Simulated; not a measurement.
# Sc_Zr in ZrO2 (P2_1/c), charge 0

Aim: the structure, spin and electronic states of Sc_Zr in ZrO2 (P2_1/c) with charge 0. The model is a cell of 96 host atoms with 1 Zr taken out and 1 Sc put in.

Calculated with an electronic-structure code; plane-wave PAW DFT, r2SCAN; relaxation and single points of a defect supercell.

### 1. Set-up

The cell holds 96 atoms: 31 Zr, 64 O and 1 Sc. Its edges and angles: a = 10.304 Å, b = 10.454 Å, c = 10.658 Å, α = 90.0°, β = 99.4°, γ = 90.0°. It derives from ZrO2 (space group P2_1/c). Nearest the centre at fractional (0.638, 0.521, 0.605): Sc88 at 0.00 Å, O90 at 2.05 Å, O24 at 2.07 Å, O68 at 2.15 Å, O77 at 2.16 Å, O91 at 2.17 Å, O93 at 2.26 Å, O58 at 2.27 Å.

Screening for the image-charge correction: ε∞ = principal values (4.99, 5.46, 5.48), ε0 = principal values (17.55, 22.75, 24.92), computed on the host (DFPT, PBEsol, on the r2SCAN cell), and a cell off the functional's own equilibrium shifts the ionic part.

The cell's shortest repeat is 10.3 Å.

The run is spin-polarised, with the moment locked to 1 μB.

### 2. Relaxing the atoms, r2SCAN

Each atom starts 0.05 Å or so off its site in a random direction. Forces are taken at one point at (¼, ¼, ¼). The electron count is odd, so at least one spin is unpaired; this run locks the moment at 1 μB.

The input, q0_M1.relax/input.yaml:

```yaml
crystal:
  lattice:
    - [10.30448712, 0.0, 0.00352834]
    - [0.0, 10.45403705, 0.0]
    - [-1.74354127, 0.0, 10.51483505]
  atoms:
    - { symbol: Zr, position: [0.36192815, 0.47894413, 0.39512011] }
    - { symbol: Zr, position: [0.36192815, 0.27105587, 0.14512011] }
[... 7 atom lines left out ...]
    - { symbol: O, position: [0.22480158, 0.37131398, 0.48895345] }
    - { symbol: O, position: [0.4653976, 0.33315554, 0.32798761] }
[... 1 atom line left out ...]
    - { symbol: Zr, position: [0.36192815, 0.47894413, 0.89512011] }
    - { symbol: Zr, position: [0.36192815, 0.27105587, 0.64512011] }
[... 8 atom lines left out ...]
    - { symbol: O, position: [0.4653976, 0.33315554, 0.82798761] }
    - { symbol: O, position: [0.4653976, 0.41684446, 0.57798761] }
[... 4 atom lines left out ...]
    - { symbol: O, position: [0.0346024, 0.58315554, 0.42201239] }
[... 3 atom lines left out ...]
    - { symbol: O, position: [0.27519842, 0.62131398, 0.26104655] }
[... 1 atom line left out ...]
    - { symbol: O, position: [0.4653976, 0.83315554, 0.32798761] }
[... 2 atom lines left out ...]
    - { symbol: Zr, position: [0.36192815, 0.77105587, 0.64512011] }
[... 2 atom lines left out ...]
    - { symbol: O, position: [0.0346024, 0.58315554, 0.92201239] }
    - { symbol: O, position: [0.0346024, 0.66684446, 0.67201239] }
    - { symbol: O, position: [0.27519842, 0.62868602, 0.51104655] }
[... 1 atom line left out ...]
    - { symbol: O, position: [0.27519842, 0.62131398, 0.76104655] }
[... 1 atom line left out ...]
    - { symbol: O, position: [0.4653976, 0.83315554, 0.82798761] }
    - { symbol: O, position: [0.4653976, 0.91684446, 0.57798761] }
    - { symbol: Zr, position: [0.86192815, 0.47894413, 0.39512011] }
[... 1 atom line left out ...]
    - { symbol: Zr, position: [0.63807185, 0.22894413, 0.35487989] }
[... 4 atom lines left out ...]
    - { symbol: O, position: [0.72480158, 0.37868602, 0.23895345] }
[... 1 atom line left out ...]
    - { symbol: O, position: [0.72480158, 0.37131398, 0.48895345] }
[... 2 atom lines left out ...]
    - { symbol: Zr, position: [0.86192815, 0.47894413, 0.89512011] }
    - { symbol: Zr, position: [0.86192815, 0.27105587, 0.64512011] }
    - { symbol: Zr, position: [0.63807185, 0.22894413, 0.85487989] }
[... 2 atom lines left out ...]
    - { symbol: O, position: [0.5346024, 0.16684446, 0.67201239] }
    - { symbol: O, position: [0.77519842, 0.12868602, 0.51104655] }
    - { symbol: O, position: [0.72480158, 0.37868602, 0.73895345] }
    - { symbol: O, position: [0.77519842, 0.12131398, 0.76104655] }
    - { symbol: O, position: [0.72480158, 0.37131398, 0.98895345] }
    - { symbol: O, position: [0.9653976, 0.33315554, 0.82798761] }
    - { symbol: O, position: [0.9653976, 0.41684446, 0.57798761] }
[... 2 atom lines left out ...]
    - { symbol: Zr, position: [0.63807185, 0.72894413, 0.35487989] }
[... 1 atom line left out ...]
    - { symbol: O, position: [0.5346024, 0.58315554, 0.42201239] }
    - { symbol: O, position: [0.5346024, 0.66684446, 0.17201239] }
    - { symbol: O, position: [0.77519842, 0.62868602, 0.01104655] }
[... 1 atom line left out ...]
    - { symbol: O, position: [0.77519842, 0.62131398, 0.26104655] }
    - { symbol: O, position: [0.72480158, 0.87131398, 0.48895345] }
[... 3 atom lines left out ...]
    - { symbol: Zr, position: [0.86192815, 0.77105587, 0.64512011] }
    - { symbol: Zr, position: [0.63807185, 0.72894413, 0.85487989] }
    - { symbol: Sc, position: [0.63807185, 0.52105587, 0.60487989] }
    - { symbol: O, position: [0.5346024, 0.58315554, 0.92201239] }
    - { symbol: O, position: [0.5346024, 0.66684446, 0.67201239] }
    - { symbol: O, position: [0.77519842, 0.62868602, 0.51104655] }
    - { symbol: O, position: [0.72480158, 0.87868602, 0.73895345] }
    - { symbol: O, position: [0.77519842, 0.62131398, 0.76104655] }
[... 2 atom lines left out ...]
    - { symbol: O, position: [0.9653976, 0.91684446, 0.57798761] }
  host:
    repeats: [2, 2, 2]
    atoms:
      - { symbol: Zr, position: [0.7238563, 0.95788826, 0.79024022] }
      - { symbol: Zr, position: [0.7238563, 0.54211174, 0.29024022] }
      # ... 10 more atoms of the perfect host
basis:
  ecutwfc: 500
  xc_grid: 2
hamiltonian:
  xc: r2scan
  pseudopotentials: { kind: paw, paw: { folder: soft_1 } }
kpoints:
  mp_grid: { grid: [1, 1, 1], shift: [0.25, 0.25, 0.25] }
magnetization:
  spin_polarized: true
  initial_magnetization: 1
  spin_locking: { lock_magnetization: hard }
scf:
  occupations: { method: fixed }
  max_iter: 60
output:
  forces: true
  charged_corrections:
    epsilon: [[5.41, 0.0, 0.17], [0.0, 5.46, 0.0], [0.17, 0.0, 5.06]]
    static_epsilon: [[24.57, 0.0, 1.56], [0.0, 22.75, 0.0], [1.56, 0.0, 17.9]]
    defect_position: [0.638072, 0.521056, 0.60488]
relax:
  f_tol: 0.02
  max_steps: 80
  random_displacement: { amplitude: 0.05, seed: 7278 }
checkpoint:
  write: "../q0_M1.relax.run"
  compress: false
  write_wavefunctions: true
  write_every: 100000
```

Command:

```sh
$ dft run input.yaml --threads 8 --pin off --max-ram 15073MiB --backend cpu --events-out ev --progress --plain --runs-dir out
```

Numbers of over 12 decimals in the logs are rounded to 6 here.

The program printed:

```text
[... repeated set-up lines and file paths are left out, and long positions are rounded to six places ...]
Warning: This run holds its total moment fixed (magnetization.spin_locking.lock_magnetization: hard) and mixes its density by anderson or broyden (scf.mixing.algorithm, typed or taken by auto). [...]
Engine: dft, aarch64-unknown-linux-gnu
Pseudopotentials: kind: paw
Pseudopotential: Zr, paw, valence charge 12, recommended cutoff 500 eV (meta_gga), soft_1/Zr.paw
Pseudopotential: O, paw, valence charge 6, recommended cutoff 500 eV (meta_gga), soft_1/O.paw
Pseudopotential: Sc, paw, valence charge 11, recommended cutoff 500 eV (meta_gga), soft_1/Sc.paw
Functional definition: r2SCAN
  parameter k0 = 0.174
  parameter k1 = 0.065
  parameter a1 = 4.9479
  exchange = r2scan_x(k0 = k0, k1 = k1, a1 = a1)
  correlation = r2scan_c
Crystal: 96 atoms, lattice volume = 1132.759 Å³
Basis set: ecut = 500 eV, 28759 PW (Γ), exchange–correlation on 160×160×160 points (8 copies of the dense FFT grid, shifted against one another)
Bands: 480, of which v1, the nominal top of the filled ones, is band 384 counted from 1 (383 counted from 0)
Symmetry: 1 space group operations
k-points: 1
Non-local potential: Zr, projectors of the file, l = 0: 3, l = 1: 2, l = 2: 2, l = 3: 1
Non-local potential: O, projectors of the file, l = 0: 2, l = 1: 2, l = 2: 1
Non-local potential: Sc, projectors of the file, l = 0: 3, l = 1: 2, l = 2: 3, l = 3: 1
PAW form: soft (Blöchl's): semilocal exchange-correlation on the pseudo side does not see the compensation charge
PAW frozen core: Zr, regenerated for the run's functional (the file was generated under x = pbe(κ = 0.804, μ = 0.219515), c = pbe(β = 0.066725))
PAW frozen core: O, regenerated for the run's functional (the file was generated under x = pbe(κ = 0.804, μ = 0.219515), c = pbe(β = 0.066725))
PAW frozen core: Sc, regenerated for the run's functional (the file was generated under x = pbe(κ = 0.804, μ = 0.219515), c = pbe(β = 0.066725))
PAW one-centre angular grid: Zr, 590 points (default); XC on 160 Gauss nodes
PAW one-centre angular grid: O, 302 points (default); XC on 160 Gauss nodes
PAW one-centre angular grid: Sc, 590 points (default); XC on 224 Gauss nodes
Initial density: superposition of atomic densities (chi_scale 0.1, normalization cell, long waves kept (reshape's long-wave potential 0.12 eV rms))
Starting moments: Σ|m| = 1 μB on 96 of 96 sites
Initial wavefunctions: pseudopotential atomic-orbital guess
Functional: x = r2scan, c = r2scan; τ floored in thin density (d = 2e-4 eV/Å³)
SCF iter   1: F=—  HF=-168760.705575 eV  |F-HF|=—  |Δ(HF+E_count)|=         —  Δρ=3.21e-2 (↑3.10e-2 ↓3.21e-2)  dr2=4.49e1  dr2_τ=2.11e0  dr2_m=2.41e-1  M=1.000 μB ∫|m|=1.081 μB  β_m=1.20  ethr=3.10e-3  ⟨swp⟩=5.0  Hψ=2630  notcnv=0  defer=184
preconditioner: auto → Resta (q_TF=auto, 2.557 Å⁻¹)  ε∞=3.7  [insulator: Δε(μ)=0.100 eV  Ē_g=17.801 eV  n_scr=316 (ndim 8)  ℏωp=29.3 eV  f_vac=0.000  ε∞_Penn≈3.7]
spin=Collinear: Resta preconditioning applied to the charge; magnetization (m = ρ↑ − ρ↓) channel mixes plain (no charge-response kernel on spin).
SCF iter   2: F=—  HF=-168760.966165 eV  |F-HF|=—  |Δ(HF+E_count)|=   2.61e-1  Δρ=2.18e-2 (↑2.14e-2 ↓2.18e-2)  dr2=1.86e1  dr2_τ=2.90e-1  dr2_m=1.00e-1  M=1.000 μB ∫|m|=1.241 μB  β_m=1.20  ethr=3.10e-3  ⟨swp⟩=2.0  Hψ=1426  notcnv=0  defer=182  κ⁻¹=1.0e0(r=1)
SCF iter   3: F=—  HF=-168763.892681 eV  |F-HF|=—  |Δ(HF+E_count)|=    2.93e0  Δρ=1.41e-2 (↑1.40e-2 ↓1.41e-2)  dr2=7.16e0  dr2_τ=1.03e-1  dr2_m=3.45e-3  M=1.000 μB ∫|m|=1.327 μB  β_m=1.20  ethr=2.42e-3  ⟨swp⟩=2.5  Hψ=1234  notcnv=0  defer=187  κ⁻¹=1.3e-1(r=2)
SCF iter   4: F=—  HF=-168765.132286 eV  |F-HF|=—  |Δ(HF+E_count)|=    1.24e0  Δρ=1.53e-2 (↑6.29e-3 ↓1.53e-2)  dr2=5.14e0  dr2_τ=8.91e-2  dr2_m=5.00e-1  M=1.000 μB ∫|m|=1.497 μB  β_m=1.20  ethr=9.34e-4  ⟨swp⟩=2.0  Hψ=1297  notcnv=0  defer=185  κ⁻¹=7.1e-2(r=3)
SCF iter   5: F=—  HF=-168765.028400 eV  |F-HF|=—  |Δ(HF+E_count)|=   1.04e-1  Δρ=9.70e-3 (↑5.27e-3 ↓9.70e-3)  dr2=2.64e0  dr2_τ=3.34e-2  dr2_m=1.46e-1  M=1.000 μB ∫|m|=1.403 μB  β_m=1.20  ethr=6.70e-4  ⟨swp⟩=2.0  Hψ=1288  notcnv=0  defer=184  κ⁻¹=1.3e-2(r=4)
SCF iter   6: F=—  HF=-168764.920887 eV  |F-HF|=—  |Δ(HF+E_count)|=   1.08e-1  Δρ=8.68e-3 (↑2.43e-3 ↓8.68e-3)  dr2=1.54e0  dr2_τ=2.51e-2  dr2_m=1.95e-1  M=1.000 μB ∫|m|=1.394 μB  β_m=1.20  ethr=3.45e-4  ⟨swp⟩=2.5  Hψ=1206  notcnv=0  defer=189  κ⁻¹=6.3e-3(r=5)
SCF iter   7: F=—  HF=-168764.904087 eV  |F-HF|=—  |Δ(HF+E_count)|=   1.68e-2  Δρ=2.89e-3 (↑1.35e-3 ↓2.89e-3)  dr2=1.84e-1  dr2_τ=2.98e-3  dr2_m=1.97e-2  M=1.000 μB ∫|m|=1.316 μB  β_m=1.20  ethr=2.00e-4  ⟨swp⟩=2.0  Hψ=784  notcnv=0  defer=189  κ⁻¹=2.2e-3(r=6)
SCF iter   8: F=—  HF=-168764.919787 eV  |F-HF|=—  |Δ(HF+E_count)|=   1.57e-2  Δρ=3.27e-3 (↑1.12e-3 ↓3.27e-3)  dr2=2.80e-1  dr2_τ=3.25e-3  dr2_m=2.51e-2  M=1.000 μB ∫|m|=1.325 μB  β_m=1.20  ethr=2.39e-5  ⟨swp⟩=2.0  Hψ=1205  notcnv=0  defer=189  κ⁻¹=6.8e-4(r=7)
SCF iter   9: F=—  HF=-168764.922176 eV  |F-HF|=—  |Δ(HF+E_count)|=   2.39e-3  Δρ=1.20e-3 (↑7.23e-4 ↓1.20e-3)  dr2=3.45e-2  dr2_τ=4.92e-4  dr2_m=2.22e-3  M=1.000 μB ∫|m|=1.303 μB  β_m=1.20  ethr=2.39e-5  ⟨swp⟩=2.5  Hψ=826  notcnv=0  defer=189  κ⁻¹=3.8e-4(r=8)
SCF iter  10: F=—  HF=-168764.931962 eV  |F-HF|=—  |Δ(HF+E_count)|=   9.79e-3  Δρ=3.53e-3 (↑3.33e-4 ↓3.53e-3)  dr2=3.08e-1  dr2_τ=3.30e-3  dr2_m=3.26e-2  M=1.000 μB ∫|m|=1.325 μB  β_m=1.20  ethr=4.50e-6  ⟨swp⟩=2.0  Hψ=1305  notcnv=0  defer=189  κ⁻¹=2.1e-4(r=8)
SCF iter  11: F=—  HF=-168764.930562 eV  |F-HF|=—  |Δ(HF+E_count)|=   1.40e-3  Δρ=1.94e-3 (↑2.06e-4 ↓1.94e-3)  dr2=8.79e-2  dr2_τ=9.88e-4  dr2_m=9.46e-3  M=1.000 μB ∫|m|=1.307 μB  β_m=1.20  ethr=4.50e-6  ⟨swp⟩=2.5  Hψ=1180  notcnv=0  defer=189  κ⁻¹=1.0e-4(r=8)
SCF iter  12: F=—  HF=-168764.929811 eV  |F-HF|=—  |Δ(HF+E_count)|=   7.51e-4  Δρ=1.34e-3 (↑1.24e-4 ↓1.34e-3)  dr2=4.16e-2  dr2_τ=4.76e-4  dr2_m=4.74e-3  M=1.000 μB ∫|m|=1.303 μB  β_m=1.20  ethr=4.50e-6  ⟨swp⟩=2.0  Hψ=990  notcnv=0  defer=188  κ⁻¹=4.6e-5(r=8)
SCF iter  13: F=—  HF=-168764.929490 eV  |F-HF|=—  |Δ(HF+E_count)|=   3.21e-4  Δρ=1.56e-4 (↑7.97e-5 ↓1.56e-4)  dr2=5.35e-4  dr2_τ=8.16e-6  dr2_m=5.55e-5  M=1.000 μB ∫|m|=1.300 μB  β_m=1.20  ethr=4.50e-6  ⟨swp⟩=1.0  Hψ=780  notcnv=0  defer=180  κ⁻¹=6.5e-6(r=8)
SCF iter  14: F=—  HF=-168764.927792 eV  |F-HF|=—  |Δ(HF+E_count)|=   1.70e-3  Δρ=1.78e-4 (↑4.15e-5 ↓1.78e-4)  dr2=7.36e-4  dr2_τ=9.81e-6  dr2_m=7.54e-5  M=1.000 μB ∫|m|=1.300 μB  β_m=1.20  ethr=6.97e-8  ⟨swp⟩=2.0  Hψ=1362  notcnv=0  defer=181  κ⁻¹=6.8e-6(r=8)
[...]
SCF iter   3: F=—  HF=-168766.996039 eV  |F-HF|=—  |Δ(HF+E_count)|=   8.84e-6  Δρ=2.82e-4 (↑2.68e-4 ↓2.82e-4)  dr2=1.84e-3  dr2_τ=4.40e-5  dr2_m=1.81e-5  M=1.000 μB ∫|m|=1.324 μB  β_m=1.20  ethr=5.84e-7  ⟨swp⟩=1.5  Hψ=779  notcnv=0  defer=189  κ⁻¹=2.2e-2(r=2)
SCF iter   4: F=—  HF=-168766.996230 eV  |F-HF|=—  |Δ(HF+E_count)|=   1.90e-4  Δρ=1.56e-4 (↑1.50e-4 ↓1.56e-4)  dr2=5.47e-4  dr2_τ=1.68e-5  dr2_m=1.64e-5  M=1.000 μB ∫|m|=1.324 μB  β_m=1.20  ethr=2.40e-7  ⟨swp⟩=2.0  Hψ=1195  notcnv=0  defer=182  κ⁻¹=1.1e-2(r=3)
SCF iter   5: F=—  HF=-168766.996370 eV  |F-HF|=—  |Δ(HF+E_count)|=   1.41e-4  Δρ=8.75e-5 (↑5.02e-5 ↓8.75e-5)  dr2=1.65e-4  dr2_τ=3.41e-6  dr2_m=1.24e-5  M=1.000 μB ∫|m|=1.324 μB  β_m=1.20  ethr=7.13e-8  ⟨swp⟩=2.0  Hψ=1200  notcnv=0  defer=182  κ⁻¹=8.2e-4(r=4)
SCF iter   6: F=—  HF=-168766.996387 eV  |F-HF|=—  |Δ(HF+E_count)|=   1.66e-5  Δρ=3.69e-5 (↑2.93e-5 ↓3.69e-5)  dr2=3.30e-5  dr2_τ=7.04e-7  dr2_m=1.40e-6  M=1.000 μB ∫|m|=1.323 μB  β_m=1.20  ethr=2.15e-8  ⟨swp⟩=2.0  Hψ=1219  notcnv=0  defer=182  κ⁻¹=2.3e-4(r=5)
SCF iter   7: F=—  HF=-168766.994586 eV  |F-HF|=—  |Δ(HF+E_count)|=   1.80e-3  Δρ=1.86e-5 (↑1.74e-5 ↓1.86e-5)  dr2=9.51e-6  dr2_τ=1.77e-7  dr2_m=1.09e-7  M=1.000 μB ∫|m|=1.323 μB  β_m=1.20  ethr=4.31e-9  ⟨swp⟩=2.0  Hψ=1190  notcnv=0  defer=182  κ⁻¹=6.3e-5(r=6)
SCF iter   8: F=—  HF=-168766.994589 eV  |F-HF|=—  |Δ(HF+E_count)|=   3.00e-6  Δρ=7.08e-6 (↑5.92e-6 ↓7.08e-6)  dr2=1.08e-6  dr2_τ=2.71e-8  dr2_m=4.45e-8  M=1.000 μB ∫|m|=1.323 μB  β_m=1.20  ethr=1.24e-9  ⟨swp⟩=2.0  Hψ=1386  notcnv=0  defer=182  κ⁻¹=9.0e-6(r=7)
SCF iter   9: F=—  HF=-168766.994590 eV  |F-HF|=—  |Δ(HF+E_count)|=   4.16e-7  Δρ=3.68e-6 (↑3.63e-6 ↓3.68e-6)  dr2=2.96e-7  dr2_τ=8.56e-9  dr2_m=5.50e-9  M=1.000 μB ∫|m|=1.323 μB  β_m=1.20  ethr=1.41e-10  ⟨swp⟩=2.0  Hψ=1193  notcnv=0  defer=182  κ⁻¹=4.6e-6(r=8)
SCF iter  10: F=—  HF=-168766.994590 eV  |F-HF|=—  |Δ(HF+E_count)|=   1.53e-7  Δρ=2.22e-6 (↑2.17e-6 ↓2.22e-6)  dr2=1.23e-7  dr2_τ=2.86e-9  dr2_m=4.46e-10  M=1.000 μB ∫|m|=1.323 μB  β_m=1.20  ethr=1.30e-11  ⟨swp⟩=3.0  Hψ=2499  notcnv=0  κ⁻¹=2.6e-5(r=8)
SCF iter  11: F=—  HF=-168766.994590 eV  |F-HF|=—  |Δ(HF+E_count)|=   7.42e-8  Δρ=9.77e-7 (↑8.26e-7 ↓9.77e-7)  dr2=2.56e-8  dr2_τ=5.97e-10  dr2_m=1.02e-9  M=1.000 μB ∫|m|=1.323 μB  β_m=1.20  ethr=1.30e-11  ⟨swp⟩=3.0  Hψ=2465  notcnv=0  κ⁻¹=1.2e-5(r=8)
SCF iter  12: F=-168766.994590 eV  HF=-168766.994590 eV  |F-HF|=2.36e-9  |Δ(HF+E_count)|=   1.09e-8  Δρ=4.26e-7 (↑4.26e-7 ↓4.16e-7)  dr2=5.53e-9  dr2_τ=1.13e-10  dr2_m=9.29e-11  M=1.000 μB ∫|m|=1.323 μB  ethr=3.34e-12  ⟨swp⟩=3.0  Hψ=1737  notcnv=0
SCF 9 converged in 12 iterations: F = -168766.994590 eV  dr2 = 5.53e-9
relax step   9: F+E_penalty+E_count = -168766.99458979 eV  Δ(F+E_penalty+E_count) = -7.580e-4 eV  max|allowed force component| = 1.129e-2 eV/Å  Δτ_max = 0.0051 Å  (12 SCF iters, accepted)
NSCF: frozen V_eff on 1 k-points
the band table was solved once a step of the walk had ended and its energy, with any forces and stress, was formed, with the checks that follow a solve (4037 applications of the Hamiltonian). They found nothing against the state; [...]
iter 1 solved again at ethr=1.00e-12 eV; its pass at ethr=3.10e-3 eV (dr2=5.51e-9 eV) is discarded
SCF iter   1: F=—  HF=-168766.994590 eV  |F-HF|=—  |Δ(HF+E_count)|=         —  Δρ=4.27e-7 (↑4.27e-7 ↓4.17e-7)  dr2=5.50e-9  dr2_τ=1.15e-10  dr2_m=9.10e-11  M=1.000 μB ∫|m|=1.323 μB  β_m=1.20  ethr=1.00e-12  ⟨swp⟩=2.0  Hψ=3416  notcnv=0
SCF iter   2: F=-168766.994590 eV  HF=-168766.994590 eV  |F-HF|=1.46e-9  |Δ(HF+E_count)|=   1.34e-9  Δρ=3.11e-7 (↑3.08e-7 ↓3.11e-7)  dr2=3.28e-9  dr2_τ=5.08e-11  dr2_m=9.59e-12  M=1.000 μB ∫|m|=1.323 μB  ethr=1.00e-12  ⟨swp⟩=2.0  Hψ=1230  notcnv=0
SCF 10 converged in 2 iterations: F = -168766.994590 eV  dr2 = 3.28e-9
NSCF: frozen V_eff on 1 k-points
the band table was solved once a step of the walk had ended and its energy, with any forces and stress, was formed, with the checks that follow a solve (2704 applications of the Hamiltonian). They found nothing against the state; [...]
SCF converged after 2 iterations
Stability not checked: this state was not tested for a lower state beside it, because the mixer in use, unlike msr1, does not test its closes by its own steps (another_mixer; see scf.mixing.algorithm and scf.lower_state_search)
Magnetization: 1.0000 μB (384.0000 up, 383.0000 down)
Absolute magnetization: 1.3239 μB (∫|ρ↑−ρ↓|, with the PAW one-centre terms)
Spin contamination: 0.0044 ħ² per cell (⟨S²⟩ above its minimum at these occupations)
Per-site moments (μB) at R_I (Å): [(-0.00469111, 0.845974), (-0.00230437, 0.849871), (-8.650277158272037e-5, 0.847806), [... 93 left out ...]
Free energy (F): -168766.994590 eV
Harris-Foulkes:  -168766.994590 eV  (|F-HF|=1.46e-9)
Internal energy: -168766.994590 eV  (E = F + TS)
E sigma→0 (E₀):  -168766.994590 eV
Fermi energy:    9.822760 (↑ 9.822488, ↓ 9.822760) eV
--- Per-component energies (eV) ---
  E_band       = -3736.651980
  E_kinetic    = 20924.213610
  E_local      = -40105.421758  (includes V_loc(G=0)·N_el)
  E_nonlocal   = 5663.035253
  E_hartree    = 13999.121789
  E_xc         = -9317.864601
  E_vxc        = -13025.120834  (∫ρ·V_xc dr)
  E_paw        = -103934.516077  (= ΣΔE_a)
  E_vpaw       = -5988.843769  (= ΣTr[D̂ρ^β])
  E_aug_tail   = 0.017022  (compensation charges beyond the density's cutoff)
  E_vtau       = 797.224821  (kinetic-family band-sum trace: ∫τ·v_τ [+ j·A + Jᵃ·Aᵃ] dr)
  E_ewald      = -55988.190107
  E_core_change = -7.389720  (= ΣΔE_core)
  E_smearing   = -0.000000  (= −TS)
  E_closure    = 0.000000  (closes the sum)
  Σ components = -168766.994590   (vs F -168766.994590, Δ=0.00e0)
--- Forces (eV/Å), atoms counted from 1 ---
  atom   1  Zr    -0.00330405    -0.00449692     0.00129512
  atom   2  Zr     0.00185663     0.00290446    -0.00184535
  [... 21 atoms left out ...]
  atom  24  O      0.00388135    -0.00058223    -0.00227933
  [... 33 atoms left out ...]
  atom  58  O     -0.00708104     0.00798053     0.00564569
  [... 9 atoms left out ...]
  atom  68  O     -0.00325862    -0.00017317    -0.00695881
  [... 8 atoms left out ...]
  atom  77  O     -0.00210881     0.00002199     0.00298418
  [... 9 atoms left out ...]
  atom  87  Zr    -0.00396895    -0.00072881    -0.00032545
  atom  88  Sc    -0.00225368     0.00922769     0.00230305
  [... 1 atom left out ...]
  atom  90  O      0.00627636    -0.00864401     0.00010132
  atom  91  O      0.00337754     0.00132672    -0.00012357
  [... 1 atom left out ...]
  atom  93  O     -0.00374760     0.00168058    -0.00650199
  [... 3 atoms left out ...]
  max |Σ_I F_I| component: 1.81e-3 eV/Å
--- Band table (eV) ---
  k-point 0 ↑: bands = ["-39.2448", "-39.1172", "-39.1087", "-39.1042", [... 472 left out ...] "17.3245", "17.3384", "17.3967", "17.4305"]
  k-point 0 ↓: bands = ["-39.2550", "-39.1206", "-39.1126", "-39.1074", [... 472 left out ...] "17.3289", "17.3411", "17.3992", "17.4343"]
--- Relaxed structure (9 steps of the walk, 7 accepted, 0 SCFs on fresh bases) ---
  F+E_penalty+E_count = -168766.99458979 eV   max|allowed force component| = 1.129e-2 eV/Å
  atoms:
    - { symbol: Zr, position: [0.362354, 0.480022, 0.396356] }
    - { symbol: Zr, position: [0.360865, 0.270815, 0.145083] }
    [... 21 atoms left out ...]
    - { symbol: O, position: [0.465480, 0.414467, 0.576775] }
    [... 33 atoms left out ...]
    - { symbol: O, position: [0.726178, 0.369763, 0.487941] }
    [... 9 atoms left out ...]
    - { symbol: O, position: [0.726080, 0.377469, 0.740076] }
    [... 8 atoms left out ...]
    - { symbol: O, position: [0.532172, 0.585897, 0.421279] }
    [... 9 atoms left out ...]
    - { symbol: Zr, position: [0.639145, 0.728158, 0.852676] }
    - { symbol: Sc, position: [0.638900, 0.518825, 0.602368] }
    [... 1 atom left out ...]
    - { symbol: O, position: [0.532626, 0.665141, 0.672419] }
    - { symbol: O, position: [0.776492, 0.629468, 0.508231] }
    [... 1 atom left out ...]
    - { symbol: O, position: [0.777190, 0.623329, 0.761734] }
    [... 3 atoms left out ...]
```

It took 9.2 min on 8 threads of Arm Neoverse V2, shared host; peak memory 7.8 GiB.

(Part 1 of 2 ends here.)

[Logs are printed without paths, hosts, clocks, repeated set-up lines and the standing remarks that a program may print on its own settings, such as how far it seeks lower states.]

[Hosts, paths, dates, database ids (printed as entryN), source tags and the programs' standing remarks are cut or masked in the printed files.]

[A defect's name tells the site on which it was built; relaxed atoms can leave that site.]

[For some hosts the program warned that the k-mesh of the response run may be too coarse for force constants and the static dielectric constant; such warnings are not shown here.]
